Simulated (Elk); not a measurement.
An input for Elk 11.2.3 (patched build) (BeSe (F-43m)):

```
tasks
  185
  186
  187

xctype
  20

rgkmax
  8.5

gmaxvr
  18.0

lmaxapw
  10

lmaxo
  8

nxlo
  2

lorbcnd
  .true.

autolinengy
  .true.

tshift
  .false.

ngridk
  4 4 4

vkloff
  0.05 0.15 0.25

nempty
  10

swidth
  0.00551

scissor
  0.04112

gmaxrf
  2.5

wplot
  296 100 0
  0.0 0.5444

optcomp
  1 1
  2 2
  3 3

nvbse
  3

ncbse
  3

sppath
  './'

avec
  -0.0000000000 4.7904557259 4.7904557259
  4.7904557259 0.0000000000 4.7904557259
  4.7904557259 4.7904557259 -0.0000000000

atoms
  2
  'Be.in'
  1
  0.0000000000 0.0000000000 0.0000000000
  'Se.in'
  1
  0.2500000000 0.2500000000 0.2500000000
```

The database entry behind the starting cell differs from later determinations by our own check (about 1.3 % short), so it need not match the best structure at ambient conditions.

```sh
OMP_NUM_THREADS=4 elk > log
```

Q: Estimate wall time and host memory on 4 threads of Arm Neoverse V1, shared host.

It took 34 s; on shared hardware allow 17 s to 68 s. Peak host memory was 0.12 GiB.

The matrix is small, so building the kernel's matrix elements and any screening outweighs its diagonalisation.

[Paths, hosts, dates, memory and timing lines, banners, echoed tables and standing remarks are left out of the program output.]

[Logs are printed without paths, hosts, clocks, repeated set-up lines and the standing remarks that a program may print on its own settings, such as how far it seeks lower states.]

[Runs of the session that timed out or met a known fault of the program may be left out.]

[Hosts, paths, dates, database ids (printed as entryN), source tags and the programs' standing remarks are cut or masked in the printed files.]
